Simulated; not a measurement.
**Lattice dynamics of ScAs (Fm-3m)**

How does ScAs (Fm-3m) vibrate, and is this structure a minimum?

Main program and level: unnamed code; DFT PBEsol, scalar-relativistic, plane waves, PAW; PAW set soft_1.

## Step 1: The starting structure

Symmetry: Fm-3m, No. 225, cubic system. The conventional cell has a = 5.464 Å, b = 5.464 Å, c = 5.464 Å, α = 90.00°, β = 90.00°, γ = 90.00°. Nearest to Sc lie 6 As at 2.73 Å. Nearest to As lie 6 Sc at 2.73 Å. Farther neighbours are not listed.

Coordinates:

```cif
data_structure
_symmetry_space_group_name_H-M 'Fm-3m'
_symmetry_Int_Tables_number 225
_cell_length_a 5.4640
_cell_length_b 5.4640
_cell_length_c 5.4640
_cell_angle_alpha 90.000
_cell_angle_beta 90.000
_cell_angle_gamma 90.000
_cell_volume 163.13
loop_
_atom_site_label
_atom_site_type_symbol
_atom_site_symmetry_multiplicity
_atom_site_Wyckoff_symbol
_atom_site_fract_x
_atom_site_fract_y
_atom_site_fract_z
_atom_site_occupancy
Sc1 Sc 4 a 0.00000 0.00000 0.00000 1
As1 As 4 b 0.50000 0.00000 0.00000 1
```

## Step 2: Bringing the structure to rest

The cell and atoms are relaxed, since residual forces and stress would shift the frequencies.

File input.yaml:

```yaml
crystal:
  lattice:
    - [0.0, 2.732, 2.732]
    - [2.732, 0.0, 2.732]
    - [2.732, 2.732, 0.0]
  atoms:
    - { symbol: Sc, position: [0.0, 0.0, 0.0] }
    - { symbol: As, position: [0.5, 0.5, 0.5] }
kpoints:
  mp_grid: { grid: [14, 14, 14] }
hamiltonian:
  xc: pbesol
  pseudopotentials: { kind: paw, paw: { folder: soft_1 }, xc_functional: pbe }
scf:
  occupations: { method: gaussian, width: 0.1 }
output:
  forces: true
  stress: true
  eigenvalues: true
  write_density: true
  write_potential: true
  elf: true
  volumetric_format: npy
relax:
  adjacent_minimum: "off"
  f_tol: 0.005
  max_steps: 80
  cell: { stress_tol: 0.05 }
```

Command:

```console
dft run input.yaml --threads 4 --pin off --max-ram 10240MiB --backend cpu --events-out ev --progress --plain --runs-dir out
```

Numbers of over 12 decimals in the logs are rounded to 6 here.

What it wrote:

```text
Engine: dft, aarch64-unknown-linux-gnu
Pseudopotentials: kind: paw
Pseudopotential: Sc, paw, valence charge 11, recommended cutoff 420 eV (normal), soft_1/Sc.paw
Pseudopotential: As, paw, valence charge 15, recommended cutoff 420 eV (normal), soft_1/As.paw
Functional definition: PBEsol
  exchange = pbesol_x
  correlation = pbesol_c
Crystal: 2 atoms, lattice volume = 40.782 Å³
Basis set: ecut = 420 eV, 821 PW (Γ), exchange–correlation on 54×54×54 points (8 copies of the dense FFT grid, shifted against one another)
Bands: 17, of which v1, the nominal top of the filled ones, is band 13 counted from 1 (12 counted from 0)
Symmetry: 48 space group operations
Space group: Fm-3m (ITA 225), of the structure as read, at distance tolerance 3.4e-5 Å
k-points: 104 of 2744
Non-local potential: Sc, projectors of the file, l = 0: 3, l = 1: 2, l = 2: 3, l = 3: 1
Non-local potential: As, projectors of the file, l = 0: 2, l = 1: 2, l = 2: 3, l = 3: 1
PAW form: soft (Blöchl's): semilocal exchange-correlation on the pseudo side does not see the compensation charge
PAW frozen core: Sc, regenerated for the run's functional, and the local potential with it (the file was generated under x = pbe(κ = 0.804, μ = 0.219515), c = pbe(β = 0.066725))
PAW frozen core: As, regenerated for the run's functional, and the local potential with it (the file was generated under x = pbe(κ = 0.804, μ = 0.219515), c = pbe(β = 0.066725))
PAW one-centre angular grid: Sc, 590 points (default); XC on 64 Gauss nodes
PAW one-centre angular grid: As, 590 points (default); XC on 64 Gauss nodes
Initial density: superposition of atomic densities (chi_scale 0.1, normalization cell, long waves kept (reshape's long-wave potential 0.00 eV rms))
Initial wavefunctions: pseudopotential atomic-orbital guess
Functional: x = pbesol(κ = 0.804, μ = 0.123457), c = pbesol(β = 0.046)
SCF iter   1: F=—  HF=-6927.354348 eV  |F-HF|=—  |Δ(HF+E_count)|=         —  Δρ=3.63e-2  dr2=4.91e-1  ethr=3.10e-3  ⟨swp⟩=4.9  Hψ=7388  notcnv=0
preconditioner: auto → Kerker (q_TF=auto, 2.531 Å⁻¹)  [metal: Δε(μ)=0.028 eV  Ē_g=6.513 eV  σ=0.100 eV  W_gap=0.15  n_scr=14 (ndim 8)  ℏωp=16.4 eV  f_vac=0.000  D(μ)=0.40/eV (n_scr^D=0)]
SCF iter   2: F=—  HF=-6927.249837 eV  |F-HF|=—  |Δ(HF+E_count)|=   1.05e-1  Δρ=1.93e-2  dr2=9.78e-2  ethr=1.89e-3  ⟨swp⟩=2.0  Hψ=3012  notcnv=0  defer=1
SCF iter   3: F=—  HF=-6927.234960 eV  |F-HF|=—  |Δ(HF+E_count)|=   1.49e-2  Δρ=7.68e-3  dr2=1.62e-2  ethr=3.76e-4  ⟨swp⟩=2.0  Hψ=3387  notcnv=0  defer=1
SCF iter   4: F=—  HF=-6927.233406 eV  |F-HF|=—  |Δ(HF+E_count)|=   1.55e-3  Δρ=1.61e-3  dr2=1.17e-3  ethr=6.23e-5  ⟨swp⟩=2.0  Hψ=3398  notcnv=0  defer=1
SCF iter   5: F=—  HF=-6927.233371 eV  |F-HF|=—  |Δ(HF+E_count)|=   3.50e-5  Δρ=7.44e-4  dr2=2.36e-4  ethr=4.49e-6  ⟨swp⟩=2.0  Hψ=2990  notcnv=0  defer=1
SCF iter   6: F=—  HF=-6927.233389 eV  |F-HF|=—  |Δ(HF+E_count)|=   1.74e-5  Δρ=1.89e-4  dr2=2.09e-5  ethr=9.09e-7  ⟨swp⟩=2.0  Hψ=3013  notcnv=0  defer=1
SCF iter   7: F=—  HF=-6927.233387 eV  |F-HF|=—  |Δ(HF+E_count)|=   2.11e-6  Δρ=3.68e-5  dr2=5.41e-7  ethr=8.04e-8  ⟨swp⟩=2.0  Hψ=2181  notcnv=0  defer=1
SCF iter   8: F=-6927.233387 eV  HF=-6927.233387 eV  |F-HF|=1.98e-8  |Δ(HF+E_count)|=   3.45e-8  Δρ=7.09e-6  dr2=3.03e-8  ethr=3.85e-10  ⟨swp⟩=8.0  Hψ=11990  notcnv=0
SCF 1 converged in 8 iterations: F = -6927.233387 eV  dr2 = 3.03e-8
  greatest PAW one-centre occupation: 0.999 electrons in one spin orbital (limit 2), on the As atom at site 1 (counted from 0), in its partial waves of l = 2
relax step   1: F+E_penalty+E_count = -6927.23338662 eV  Δ(F+E_penalty+E_count) = +0.000e0 eV  max|allowed force component| = 3.714e-30 eV/Å  Δτ_max = 0.0000 Å  P = -2.575 GPa  Ω = 40.782 Å³  (8 SCF iters, dr2 threshold 1.00e-7 eV, accepted)
Crystal: 2 atoms, lattice volume = 38.780 Å³
Basis set: ecut = 420 eV, 749 PW (Γ), exchange–correlation on 54×54×54 points (8 copies of the dense FFT grid, shifted against one another)
Initial density: handed on by an earlier stage of this run
Initial wavefunctions: those handed on with the density
iter 1 solved again at ethr=1.86e-5 eV; its pass at ethr=3.10e-3 eV (dr2=4.85e-3 eV) is discarded
SCF iter   1: F=—  HF=-6927.239637 eV  |F-HF|=—  |Δ(HF+E_count)|=         —  Δρ=2.66e-3  dr2=4.92e-3  ethr=1.86e-5  ⟨swp⟩=1.0  Hψ=10224  notcnv=0
preconditioner: auto → Kerker (q_TF=auto, 2.552 Å⁻¹)  [metal: Δε(μ)=0.045 eV  Ē_g=7.022 eV  σ=0.100 eV  W_gap=0.25  n_scr=14 (ndim 8)  ℏωp=16.9 eV  f_vac=0.000  D(μ)=0.36/eV (n_scr^D=0)]
SCF iter   2: F=—  HF=-6927.238456 eV  |F-HF|=—  |Δ(HF+E_count)|=   1.18e-3  Δρ=1.13e-3  dr2=6.48e-4  ethr=1.86e-5  ⟨swp⟩=2.0  Hψ=1978  notcnv=0
SCF iter   3: F=—  HF=-6927.238276 eV  |F-HF|=—  |Δ(HF+E_count)|=   1.80e-4  Δρ=5.07e-4  dr2=7.91e-5  ethr=2.49e-6  ⟨swp⟩=2.9  Hψ=3019  notcnv=0
SCF iter   4: F=—  HF=-6927.238269 eV  |F-HF|=—  |Δ(HF+E_count)|=   7.63e-6  Δρ=1.41e-4  dr2=9.86e-6  ethr=3.04e-7  ⟨swp⟩=2.0  Hψ=3013  notcnv=0
SCF iter   5: F=—  HF=-6927.238265 eV  |F-HF|=—  |Δ(HF+E_count)|=   3.44e-6  Δρ=6.53e-5  dr2=2.22e-6  ethr=3.79e-8  ⟨swp⟩=2.0  Hψ=2727  notcnv=0
SCF iter   6: F=-6927.238265 eV  HF=-6927.238265 eV  |F-HF|=7.86e-9  |Δ(HF+E_count)|=   1.61e-7  Δρ=1.00e-5  dr2=4.64e-8  ethr=7.69e-10  ⟨swp⟩=5.6  Hψ=9891  notcnv=0
SCF 2 converged in 6 iterations: F = -6927.238265 eV  dr2 = 4.64e-8
relax step   2: F+E_penalty+E_count = -6927.23826502 eV  Δ(F+E_penalty+E_count) = -4.878e-3 eV  max|allowed force component| = 1.446e-30 eV/Å  Δτ_max = 0.0000 Å  P = +2.010 GPa  Ω = 38.780 Å³  energy of the carried Pulay correction = +1.562e-4 eV  (6 SCF iters, dr2 threshold 2.00e-7 eV, accepted)
Crystal: 2 atoms, lattice volume = 39.633 Å³
iter 1 solved again at ethr=3.83e-6 eV; its pass at ethr=3.10e-3 eV (dr2=9.96e-4 eV) is discarded
SCF iter   1: F=—  HF=-6927.243504 eV  |F-HF|=—  |Δ(HF+E_count)|=         —  Δρ=1.19e-3  dr2=1.02e-3  ethr=3.83e-6  ⟨swp⟩=1.0  Hψ=10041  notcnv=0
preconditioner: auto → Kerker (q_TF=auto, 2.543 Å⁻¹)  [metal: Δε(μ)=0.030 eV  Ē_g=6.982 eV  σ=0.100 eV  W_gap=0.17  n_scr=14 (ndim 8)  ℏωp=16.7 eV  f_vac=0.000  D(μ)=0.35/eV (n_scr^D=0)]
SCF iter   2: F=—  HF=-6927.243263 eV  |F-HF|=—  |Δ(HF+E_count)|=   2.41e-4  Δρ=4.97e-4  dr2=1.30e-4  ethr=3.83e-6  ⟨swp⟩=2.0  Hψ=1996  notcnv=0
SCF iter   3: F=—  HF=-6927.243226 eV  |F-HF|=—  |Δ(HF+E_count)|=   3.69e-5  Δρ=2.25e-4  dr2=1.58e-5  ethr=4.98e-7  ⟨swp⟩=2.9  Hψ=3001  notcnv=0
SCF iter   4: F=—  HF=-6927.243225 eV  |F-HF|=—  |Δ(HF+E_count)|=   1.43e-6  Δρ=6.25e-5  dr2=1.97e-6  ethr=6.08e-8  ⟨swp⟩=2.0  Hψ=3014  notcnv=0
SCF iter   5: F=—  HF=-6927.243224 eV  |F-HF|=—  |Δ(HF+E_count)|=   6.76e-7  Δρ=2.90e-5  dr2=4.53e-7  ethr=7.58e-9  ⟨swp⟩=2.0  Hψ=2712  notcnv=0
SCF iter   6: F=-6927.243224 eV  HF=-6927.243224 eV  |F-HF|=2.68e-9  |Δ(HF+E_count)|=   2.93e-8  Δρ=4.40e-6  dr2=9.31e-9  ethr=7.69e-10  ⟨swp⟩=8.3  Hψ=11144  notcnv=0
SCF 3 converged in 6 iterations: F = -6927.243224 eV  dr2 = 9.31e-9
relax step   3: F+E_penalty+E_count = -6927.24322428 eV  Δ(F+E_penalty+E_count) = -4.959e-3 eV  max|allowed force component| = 1.512e-30 eV/Å  Δτ_max = 0.0000 Å  P = -0.084 GPa  Ω = 39.633 Å³  energy of the carried Pulay correction = +8.872e-5 eV  (6 SCF iters, dr2 threshold 2.00e-7 eV, accepted)
[...]
relax step   4: F+E_penalty+E_count = -6927.24323649 eV  Δ(F+E_penalty+E_count) = -1.221e-5 eV  max|allowed force component| = 7.100e-30 eV/Å  Δτ_max = 0.0000 Å  P = -0.003 GPa  Ω = 39.598 Å³  energy of the carried Pulay correction = +9.146e-5 eV  (4 SCF iters, dr2 threshold 1.77e-8 eV, accepted)
Initial wavefunctions: pseudopotential atomic-orbital guess (no wavefunctions were taken with the density)
iter 1 solved again at ethr=3.24e-8 eV; its pass at ethr=3.10e-3 eV (dr2=8.44e-6 eV) is discarded
SCF iter   1: F=—  HF=-6927.243153 eV  |F-HF|=—  |Δ(HF+E_count)|=         —  Δρ=1.47e-5  dr2=1.96e-8  ethr=3.24e-8  ⟨swp⟩=3.0  Hψ=12217  notcnv=0
SCF iter   2: F=—  HF=-6927.243153 eV  |F-HF|=—  |Δ(HF+E_count)|=   5.19e-7  Δρ=9.49e-6  dr2=1.37e-8  ethr=7.56e-11  ⟨swp⟩=2.0  Hψ=3025  notcnv=0
SCF iter   3: F=—  HF=-6927.243153 eV  |F-HF|=—  |Δ(HF+E_count)|=   4.97e-9  Δρ=4.12e-6  dr2=2.65e-9  ethr=5.26e-11  ⟨swp⟩=2.0  Hψ=1911  notcnv=0
SCF iter   4: F=—  HF=-6927.243153 eV  |F-HF|=—  |Δ(HF+E_count)|=  2.96e-10  Δρ=5.47e-7  dr2=8.16e-11  ethr=1.02e-11  ⟨swp⟩=2.5  Hψ=2880  notcnv=0
SCF iter   5: F=-6927.243153 eV  HF=-6927.243153 eV  |F-HF|=1.82e-12  |Δ(HF+E_count)|=  2.91e-11  Δρ=1.39e-7  dr2=7.24e-12  ethr=1.00e-12  ⟨swp⟩=5.0  Hψ=7289  notcnv=0
SCF 5 converged in 5 iterations: F = -6927.243153 eV  dr2 = 7.24e-12
relax step   5: F+E_penalty+E_count = -6927.24315279 eV  Δ(F+E_penalty+E_count) = +8.370e-5 eV  max|allowed force component| = 3.681e-30 eV/Å  Δτ_max = 0.0000 Å  P = -0.004 GPa  Ω = 39.598 Å³  stress off target by 3.76e-3 GPa  SCF on the basis re-selected at this cell (its energy is not comparable with the rows above)  (5 SCF iters)
basis re-selected at this cell: Δ(F+E_penalty+E_count) = +8.370e-5 eV, ΔP = -0.001 GPa vs the last step (what re-selecting the basis moved, of the pressure what is left beyond the Pulay correction that the steps carried, after the strain that the cell walked since its last selection, with what the two solves' SCF thresholds leave and, on support functions, any second-order correction that the steps lacked; it is no m [...]
SCF converged after 5 iterations
Free energy (F): -6927.243153 eV
Harris-Foulkes:  -6927.243153 eV  (|F-HF|=1.82e-12)
Internal energy: -6927.241390 eV  (E = F + TS)
E sigma→0 (E₀):  -6927.242271 eV
Entropy (-TS):   -0.001763 eV (-0.881 meV/atom)
Fermi energy:    10.946898 eV
--- Per-component energies (eV) ---
  E_band       = -362.017956
  E_kinetic    = 307.623535
  E_local      = -2650.781564  (includes V_loc(G=0)·N_el)
  E_nonlocal   = -249.588811
  E_hartree    = 1348.566182
  E_xc         = -157.029614
  E_vxc        = -181.404192  (∫ρ·V_xc dr)
  E_paw        = -2937.636536  (= ΣΔE_a)
  E_vpaw       = -284.999299  (= ΣTr[D̂ρ^β])
  E_aug_tail   = 0.000030  (compensation charges beyond the density's cutoff)
  E_ewald      = -2589.490067
  E_core_change = 1.095455  (= ΣΔE_core)
  E_smearing   = -0.001763  (= −TS)
  E_closure    = 0.000000  (closes the sum)
  Σ components = -6927.243153   (vs F -6927.243153, Δ=0.00e0)
--- Forces (eV/Å), atoms counted from 1 ---
  atom   1  Sc     0.00000000    -0.00000000    -0.00000000
  atom   2  As    -0.00000000    -0.00000000     0.00000000
  max |Σ_I F_I| component: 7.36e-30 eV/Å
--- Stress (GPa, compression-positive) ---
       -0.003760      -0.000000      -0.000000
       -0.000000      -0.003760      -0.000000
       -0.000000      -0.000000      -0.003760
  P = ⅓ Tr σ = -0.0038 GPa (-0.038 kbar)
--- Band table (eV; the first three rows and the last of 104) ---
  k-point 0: bands = [... 9 lower, -0.7801, 11.9883, 11.9883, 11.9883, 11.9974, 11.9974, 11.9974, 12.4837]
  k-point 1: bands = [... 9 lower, -0.7157, 11.1229, 11.3639, 11.3639, 12.1234, 12.1234, 12.4747, 13.1100]
  k-point 2: bands = [... 9 lower, -0.5277, 10.0151, 10.6827, 10.6827, 12.2916, 12.2916, 12.6971, 13.9941]
  k-point 103: bands = [... 9 lower, 1.0360, 7.7179, 8.1309, 8.5730, 12.9373, 13.5503, 13.9015, 14.0400]
--- Relaxed structure (4 steps of the walk, 4 accepted, 1 SCFs on fresh bases) ---
  F+E_penalty+E_count = -6927.24315279 eV   max|allowed force component| = 3.681e-30 eV/Å   (the final SCF, on the basis selected at the relaxed cell)
  cell:  # Å, volume = 39.5981 Å³
    - [0, 2.705295, 2.705295]
    - [2.705295, 0, 2.705295]
    - [2.705295, 2.705295, 0]
  atoms:
    - { symbol: Sc, position: [0, 0, 0] }
    - { symbol: As, position: [0.5, 0.5, 0.5] }
```

Run time: 5.9 s. Hardware: 4 threads of Arm Neoverse V2, shared host; peak memory 0.4 GiB.

Relaxation path:

| step | energy less that of the first step (eV) | largest force component (eV/Å) | pressure (GPa) | volume (Å³) |
| --- | --- | --- | --- | --- |
| 1 | 0.0000 | 0.0000 | -2.57 | 40.78 |
| 2 | -0.0049 | 0.0000 | 2.01 | 38.78 |
| 3 | -0.0098 | 0.0000 | -0.08 | 39.63 |
| 4 | -0.0098 | 0.0000 | 0.00 | 39.60 |
| 5* | -0.0098 | 0.0000 | 0.00 | 39.60 |

Relaxation steps marked * repeat the geometry before them on a plane-wave basis chosen anew for their cell, so energy and pressure can jump there.

The run keeps the 48 symmetry operations that it works with, so distortions that break them were not tested.

```
conventional cell, symmetrised  before  after  change
                         a (Å)   5.464  5.411  -1.0 %
                         b (Å)   5.464  5.411  -1.0 %
                         c (Å)   5.464  5.411  -1.0 %
              volume (Å³/atom)   20.39  19.80  -2.9 %
```

Final coordinates:

```
Sc As
1.0
     0.00000    2.70529    2.70529
     2.70529    0.00000    2.70529
     2.70529    2.70529    0.00000
Sc As
1 1
Direct
  0.00000 0.00000 0.00000
  0.50000 0.50000 0.50000
```

This step gave:

| Property | Result |
| --- | --- |
| pressure | -0.003760 GPa |
| volume per atom | 19.80 Å³ |
| gap on the k-mesh | 0 eV |

ELF in the ac plane of the conventional cell at fractional y = 0.000, with atoms of Sc and As within 0.2 Å of it. It is the smooth field of the valence electrons, not physical close to the nuclei.

Values, 15 rows by 15 columns, each cell a mean:
```
0.38 0.63 0.44 0.26 0.63 0.65 0.36 0.14 0.22 0.55 0.69 0.43 0.27 0.61 0.47
0.65 0.51 0.19 0.22 0.59 0.69 0.60 0.49 0.55 0.66 0.68 0.39 0.14 0.35 0.61
0.32 0.19 0.11 0.20 0.46 0.64 0.69 0.69 0.69 0.68 0.57 0.31 0.12 0.14 0.27
0.44 0.42 0.36 0.28 0.28 0.37 0.43 0.45 0.45 0.41 0.31 0.25 0.31 0.39 0.43
0.69 0.68 0.63 0.45 0.20 0.11 0.19 0.31 0.26 0.14 0.13 0.31 0.57 0.68 0.69
0.50 0.61 0.69 0.58 0.21 0.19 0.50 0.65 0.59 0.33 0.14 0.41 0.68 0.66 0.55
0.15 0.38 0.65 0.62 0.25 0.44 0.63 0.38 0.49 0.59 0.26 0.45 0.69 0.55 0.22
0.09 0.30 0.64 0.62 0.28 0.52 0.58 0.17 0.38 0.65 0.31 0.45 0.69 0.49 0.14
0.29 0.50 0.68 0.60 0.24 0.33 0.60 0.58 0.63 0.50 0.19 0.43 0.69 0.60 0.36
0.64 0.68 0.69 0.53 0.19 0.12 0.33 0.52 0.44 0.19 0.11 0.37 0.64 0.69 0.65
0.63 0.61 0.53 0.35 0.21 0.19 0.24 0.28 0.25 0.21 0.20 0.28 0.46 0.59 0.63
0.29 0.24 0.20 0.21 0.35 0.53 0.60 0.62 0.62 0.58 0.45 0.28 0.20 0.22 0.26
0.51 0.31 0.12 0.20 0.53 0.69 0.68 0.64 0.65 0.69 0.63 0.36 0.11 0.19 0.44
0.59 0.59 0.31 0.24 0.61 0.68 0.50 0.30 0.38 0.61 0.68 0.42 0.19 0.51 0.63
0.19 0.59 0.51 0.29 0.63 0.64 0.29 0.09 0.15 0.50 0.69 0.44 0.32 0.65 0.38
```
Columns run along a (5.4 Å), rows up along c (5.4 Å), edges of the conventional cell, whose origin can differ from the input's. Atoms in or near the plane, at fractional coordinates: Sc at (0.00, 0.00), Sc at (0.50, 0.50), As at (0.50, 0.00), As at (0.00, 0.50).

Valence density in the ac plane of the conventional cell at fractional y = 0.000, with atoms of Sc and As within 0.2 Å of it. It is the smooth field of the valence electrons, not physical close to the nuclei.

Ten steps, logarithmic in the rise over the least value, from '0' (0 e/Å³) to '9' (34 e/Å³), each cell a mean:
```
652012697310146
431001243210024
100000111100001
000000000000000
110000011000011
421001344200123
862102566410137
962103566410149
741001455300126
211000132100012
100000000000001
000000011000000
310001122100012
541001466210035
653012798410146
```
Columns run along a (5.4 Å), rows up along c (5.4 Å), edges of the conventional cell, whose origin can differ from the input's. Atoms in or near the plane, at fractional coordinates: Sc at (0.00, 0.00), Sc at (0.50, 0.50), As at (0.50, 0.00), As at (0.00, 0.50).

Electrostatic potential energy in the ac plane of the conventional cell at fractional y = 0.000, with atoms of Sc and As within 0.2 Å of it. With pseudopotentials it is smooth inside the atoms' cores, unlike the true potential.

Values in eV, 15 rows by 15 columns, each cell a mean:
```
-43 -33  -8   7   7  -4   9  24  19  -3   2   8   1 -21 -41
-25 -14   1   9  10   2  -5   0  -2  -3   8  10   6  -6 -21
 -1   4   9  12  13  10   4   0   2   8  12  12  10   6   1
  8   9  12  13  13  12   9   8   9  11  13  13  12  10   8
  0   5  11  13  12   9   4   0   1   6  11  13  12   8   2
  0  -4   3  10   9   1 -14 -24 -20  -6   6  11   8  -3  -3
 23   7  -4   7   6  -8 -33 -43 -40 -20   1   9   2  -2  19
 25  13  -5   6   6 -11 -37 -44 -43 -24   0   8   0   0  24
 14   0  -2   9   8  -4 -25 -37 -33 -14   4   9   4  -5   9
 -5  -2   7  12  11   5  -4 -11  -8   1   9  12  10   2  -4
  6   9  12  13  13  11   8   6   6   9  12  13  13  10   7
  6   8  11  13  13  12   9   6   7  10  13  13  12   9   7
-11  -3   6  11  12   7  -2  -5  -4   3  11  12   9   1  -8
-36 -24  -3   8   9  -2   0  13   7  -4   5   9   4 -14 -33
-44 -36 -11   6   6  -5  14  25  23   0   0   8  -1 -25 -43
```
Columns run along a (5.4 Å; values clipped at the 3rd and 97th percentile), rows up along c (5.4 Å), edges of the conventional cell, whose origin can differ from the input's. Atoms in or near the plane, at fractional coordinates: Sc at (0.00, 0.00), Sc at (0.50, 0.50), As at (0.50, 0.00), As at (0.00, 0.50).

In this step the volume went from 20.39 to 19.80 Å³/atom.

## Step 3: Tight relaxation

Phonons need a cell at rest on their own settings, so the relaxation is repeated with tight tolerances on forces and stress on the k mesh and occupations of the first response run.

File input.yaml:

```yaml
crystal:
  lattice:
    - [0.0, 2.705294947, 2.705294947]
    - [2.705294947, 0.0, 2.705294947]
    - [2.705294947, 2.705294947, 0.0]
  atoms:
    - { symbol: Sc, position: [0.0, 0.0, 0.0] }
    - { symbol: As, position: [0.5, 0.5, 0.5] }
kpoints:
  mp_grid: { grid: [16, 16, 16] }
hamiltonian:
  xc: pbesol
  pseudopotentials: { kind: paw, paw: { folder: soft_1 }, xc_functional: pbe }
scf:
  occupations: { method: methfessel_paxton, width: 0.2 }
output:
  forces: true
  stress: true
  eigenvalues: true
relax:
  adjacent_minimum: "off"
  f_tol: 0.001
  max_steps: 60
  cell: { stress_tol: 0.01 }
```

What it wrote:

```text
[...]
Crystal: 2 atoms, lattice volume = 39.598 Å³
Basis set: ecut = 420 eV, 749 PW (Γ), exchange–correlation on 54×54×54 points (8 copies of the dense FFT grid, shifted against one another)
Bands: 17, of which v1, the nominal top of the filled ones, is band 13 counted from 1 (12 counted from 0)
Symmetry: 48 space group operations
[...]
k-points: 145 of 4096
[...]
k-point 144: bands = [... 9 lower, 1.0490, 7.9093, 7.9093, 8.5159, 13.2825, 13.2825, 13.9281, 14.0434]
--- Relaxed structure (3 steps of the walk, 3 accepted, 1 SCFs on fresh bases) ---
[...]
cell:  # Å, volume = 39.5903 Å³
    - [0, 2.705119, 2.705119]
    - [2.705119, 0, 2.705119]
    - [2.705119, 2.705119, 0]
  atoms:
    - { symbol: Sc, position: [0, 0, 0] }
    - { symbol: As, position: [0.5, 0.5, 0.5] }
[key lines of the parts left out:]
SCF converged after 5 iterations
Free energy (F): -6927.242720 eV
Fermi energy:    10.988859 eV
P = ⅓ Tr σ = 0.0001 GPa (0.001 kbar)
```

It took 5.4 s on 4 threads; peak memory 0.42 GiB; 20 s of CPU time.

Little changed from the start: no atom moved by 0.005 Å and no cell edge by 0.1 %.

This step gave:

* pressure: 6.13e-5 GPa

The forces vanish by symmetry and the pressure is 0.000 GPa, within the tolerances set. The cell now holds 19.80 Å³/atom.

(Continued in part 2 of 2.)

[Logs are printed without paths, hosts, clocks, repeated set-up lines and the standing remarks that a program may print on its own settings, such as how far it seeks lower states.]

[Hosts, paths, dates, database ids (printed as entryN), source tags and the programs' standing remarks are cut or masked in the printed files.]
